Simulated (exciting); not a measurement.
**Electron–core-hole interaction in the Ba L₃ spectrum of Ba2ZnN2**

Wanted: the near-edge spectrum and the bound core excitons at the Ba L₃ edge of Ba2ZnN2.

Program: exciting sodium. Level of theory: X-ray absorption, core-level Bethe-Salpeter equation, exchange and statically screened direct term, Tamm-Dancoff, all-electron LAPW+lo LDA. Results are calculated unless marked as measured.

## Step 1: Set-up

Symmetry: I4/mmm, No. 139, tetragonal system. The conventional cell has a = 4.152 Å, b = 4.152 Å, c = 13.055 Å, α = 90.00°, β = 90.00°, γ = 90.00°. Ba has 5 N at 2.65 to 2.94 Å nearest. Nearest to Zn lie 2 N at 1.84 Å. Nearest to N lie 1 Zn at 1.84 Å and 5 Ba at 2.65 to 2.94 Å. Farther neighbours and most contacts between anions are not listed.

As a file:

```xyz
5
Lattice="-2.0760 2.0760 6.5275 2.0760 -2.0760 6.5275 2.0760 2.0760 -6.5275" Properties=species:S:1:pos:R:3 pbc="T T T"
Ba    0.0000    0.0000    8.5602
Ba    0.0000    0.0000    4.4948
Zn    0.0000    0.0000    0.0000
N     0.0000    0.0000   11.2129
N     0.0000    0.0000    1.8421
```

Differences between curves are given as r.m.s. difference over r.m.s. height.

## Step 2: The self-consistent potential

The species files are the program's own, with muffin-tin radii set in the input.

The input, input.xml:

```
<input>
  <title>Ba2ZnN2</title>
  <structure speciespath="." autormt="false" epslat="1.0e-5">
    <crystal>
      <basevect>-3.9230714340 3.9230714340 12.3351872762</basevect>
      <basevect>3.9230714340 -3.9230714340 12.3351872762</basevect>
      <basevect>3.9230714340 3.9230714340 -12.3351872762</basevect>
    </crystal>
    <species speciesfile="Ba.xml" rmt="2.153">
      <atom coord="0.6557000000 0.6557000000 0.0000000000"/>
      <atom coord="0.3443000000 0.3443000000 0.0000000000"/>
    </species>
    <species speciesfile="Zn.xml" rmt="1.957">
      <atom coord="0.0000000000 0.0000000000 0.0000000000"/>
    </species>
    <species speciesfile="N.xml" rmt="1.419">
      <atom coord="0.8589000000 0.8589000000 0.0000000000"/>
      <atom coord="0.1411000000 0.1411000000 0.0000000000"/>
    </species>
  </structure>
  <groundstate do="fromscratch" xctype="LDA_PW" ngridk="3 3 4" rgkmax="7" gmaxvr="15" nempty="8" swidth="0.001" maxscl="100" epsengy="1e-5"/>
</input>
```

Run with:

```console
$ OMP_NUM_THREADS=1 mpirun -n 4 exciting
```

The log of the run:

```text
EXCITING SODIUM started
********************************************************************************
* Ground-state run starting from atomic densities                              *
********************************************************************************
+ Starting initialization                                                      +
 Lattice vectors (cartesian) :
     -3.9230714340      3.9230714340     12.3351872762
      3.9230714340     -3.9230714340     12.3351872762
      3.9230714340      3.9230714340    -12.3351872762
 Reciprocal lattice vectors (cartesian) :
     -0.0000000000      0.8007992478      0.2546854444
      0.8007992478     -0.0000000000      0.2546854444
      0.8007992478      0.8007992478      0.0000000000
 Unit cell volume                           :     759.3782798485
 Brillouin zone volume                      :       0.3266490760
 Species :    1 (Ba)
     parameters loaded from                 :    Ba.xml
     name                                   :    barium
     nuclear charge                         :     -56.00000000
     electronic charge                      :      56.00000000
     atomic mass                            :  250331.80700000
     muffin-tin radius                      :       2.15300000
     # of radial points in muffin-tin       :     600
     atomic positions (lattice) :
       1 :   0.65570000  0.65570000  0.00000000
       2 :   0.34430000  0.34430000  0.00000000
 Species :    2 (Zn)
     parameters loaded from                 :    Zn.xml
     name                                   :    zinc
     nuclear charge                         :     -30.00000000
     electronic charge                      :      30.00000000
     atomic mass                            :  119198.67800000
     muffin-tin radius                      :       1.95700000
     # of radial points in muffin-tin       :     350
     atomic positions (lattice) :
       1 :   0.00000000  0.00000000  0.00000000
 Species :    3 (N)
     parameters loaded from                 :    N.xml
     name                                   :    nitrogen
     nuclear charge                         :      -7.00000000
     electronic charge                      :       7.00000000
     atomic mass                            :   25532.72506000
     muffin-tin radius                      :       1.41900000
     # of radial points in muffin-tin       :     250
     atomic positions (lattice) :
       1 :   0.85890000  0.85890000  0.00000000
       2 :   0.14110000  0.14110000  0.00000000
 Total number of atoms per unit cell        :       5
 Spin treatment                             :    spin-unpolarised
 Number of Bravais lattice symmetries       :      16
 Number of crystal symmetries               :      16
 k-point grid                               :       3    3    4
 Total number of k-points                   :      14
 k-point set is reduced with crystal symmetries
 R^MT_min * |G+k|_max (rgkmax)              :       7.00000000
 Species with R^MT_min                      :       3 (N)
 Maximum |G+k| for APW functions            :       4.93305144
 Maximum |G| for potential and density      :      15.00000000
 G-vector grid sizes                        :      72    72    72
 Total number of G-vectors                  :   43323
 Maximum angular momentum used for
     APW functions                          :       8
     computing H and O matrix elements      :       8
     potential and density                  :       8
     inner part of muffin-tin               :       2
 Total nuclear charge                       :    -156.00000000
 Total electronic charge                    :     156.00000000
 Total core charge                          :      88.00000000
 Total valence charge                       :      68.00000000
 Number of empty states                     :       8
 Total number of valence states             :      43
 Maximum Hamiltonian size                   :    1625
 Maximum number of plane-waves              :    1575
 Total number of local-orbitals             :      50
 Exchange-correlation type                  :       3
     Perdew-Wang, Phys. Rev. B 45, 13244 (1992)
 Smearing scheme                            :    Gaussian
 Smearing width                             :       0.00100000
 Using multisecant Broyden potential mixing
+ Ending initialization                                                        +
********************************************************************************
* Groundstate module started                                                   *
********************************************************************************
 Output level for this task is set to normal
+ Self-consistent loop started                                                 +
 Density and potential initialised from atomic data
+ SCF iteration number :    1                                                  +
 Total energy                               :    -18155.98586879
 _______________________________________________________________
 Fermi energy                               :         0.21222390
 Kinetic energy                             :     19299.48541480
 Coulomb energy                             :    -36989.14156800
 Exchange energy                            :      -451.85064338
 Correlation energy                         :       -14.47907222
 DOS at Fermi energy (states/Ha/cell)       :         0.00000000
 Electron charges :
     core                                   :        88.00000000
     core leakage                           :         0.00224423
     valence                                :        68.00000000
     interstitial                           :        12.56385983
     charge in muffin-tin spheres :
                  atom     1    Ba          :        51.77694732
                  atom     2    Ba          :        51.77694732
                  atom     3    Zn          :        27.73041197
                  atom     4     N          :         6.07591678
                  atom     5     N          :         6.07591678
     total charge in muffin-tins            :       143.43614017
     total charge                           :       156.00000000
 Estimated fundamental gap                  :         0.10845690
        valence-band maximum at   11      0.0000  0.0000  0.5000
     conduction-band minimum at   11      0.0000  0.0000  0.5000
[... further iterations ...]
| Convergence targets achieved. Performing final SCF iteration                 +
 Total energy                               :    -18168.60976505
 _______________________________________________________________
 Fermi energy                               :         0.26049154
 Kinetic energy                             :     19291.74036669
 Coulomb energy                             :    -36994.36321577
 Exchange energy                            :      -451.53658241
 Correlation energy                         :       -14.45033355
 DOS at Fermi energy (states/Ha/cell)       :         0.00000000
 Electron charges :
     core                                   :        88.00000000
     core leakage                           :         0.00217382
     valence                                :        68.00000000
     interstitial                           :        13.61406905
     charge in muffin-tin spheres :
                  atom     1    Ba          :        51.91415661
                  atom     2    Ba          :        51.91415661
                  atom     3    Zn          :        28.13870240
                  atom     4     N          :         5.20945767
                  atom     5     N          :         5.20945767
     total charge in muffin-tins            :       142.38593095
     total charge                           :       156.00000000
 Estimated fundamental gap                  :         0.01752988
        valence-band maximum at    1      0.0000  0.0000  0.0000
     conduction-band minimum at   11      0.0000  0.0000  0.5000
+ Self-consistent loop stopped                                                 +
 STATE.OUT is written
********************************************************************************
* Groundstate module stopped                                                   *
********************************************************************************
 Total time spent (seconds)                 :       361.26
- CAUTION! Warnings have been written in file WARNING.OUT !                    -
| EXCITING SODIUM stopped                                                      =
```

It took 6.1 min on 4 MPI ranks of Intel Xeon at 2.70GHz, shared host.

The warnings file holds hints only, no warning.

The mesh shows a gap of 0.48 eV. Core levels (Dirac, from the valence top):

| atom | level | energy (eV) |
| --- | --- | --- |
| Ba | 2p3/2 | -5150.6 |
| Ba | 3s1/2 | -1233.2 |
| Ba | 3p1/2 | -1090.8 |
| Ba | 3p3/2 | -1017.2 |
| Ba | 3d3/2 | -766.5 |
| Ba | 3d5/2 | -750.8 |
| Ba | 4s1/2 | -235.9 |
| Ba | 4p1/2 | -184.2 |
| Ba | 4p3/2 | -168.7 |

## Step 3: A richer basis for the empty states

Each species file gets more local orbitals, built from u and its energy derivative at 0.15 Ha and u at 0.9 Ha.

input.xml is that of step 2.

The input, SPECIES.xml, added lines:

```
<lo l="L">  <!-- L = 0, 1, 2, and 3 from Cs on -->
  <wf matchingOrder="0" trialEnergy="0.1500" searchE="false"/>
  <wf matchingOrder="1" trialEnergy="0.1500" searchE="false"/>
  <wf matchingOrder="0" trialEnergy="0.9000" searchE="false"/>
</lo>
```

Run with:

```console
$ OMP_NUM_THREADS=1 mpirun -n 4 exciting
```

The log of the run:

```text
EXCITING SODIUM started
********************************************************************************
* Ground-state run starting from atomic densities                              *
********************************************************************************
+ Starting initialization                                                      +
[... lattice and species ...]
 Spin treatment                             :    spin-unpolarised
 Number of Bravais lattice symmetries       :      16
[...]
+ Self-consistent loop stopped                                                 +
 STATE.OUT is written
********************************************************************************
* Groundstate module stopped                                                   *
********************************************************************************
 Total time spent (seconds)                 :       355.62
- CAUTION! Warnings have been written in file WARNING.OUT !                    -
| EXCITING SODIUM stopped                                                      =
[key lines of the parts left out:]
Total energy                               :    -18168.61124241
Fermi energy                               :         0.26076443
```

Wall time 6 min (4 MPI ranks).

Against the first ground state the total energy moves by -8 meV an atom and the gap by 0.00 eV.

(Continued in part 2 of 3.)

[Banner, clock and machine lines of the logs are left out without a mark of their own.]

[Logs are printed without paths, hosts, clocks, repeated set-up lines and the standing remarks that a program may print on its own settings, such as how far it seeks lower states.]

[Hosts, paths, dates, database ids (printed as entryN), source tags and the programs' standing remarks are cut or masked in the printed files.]
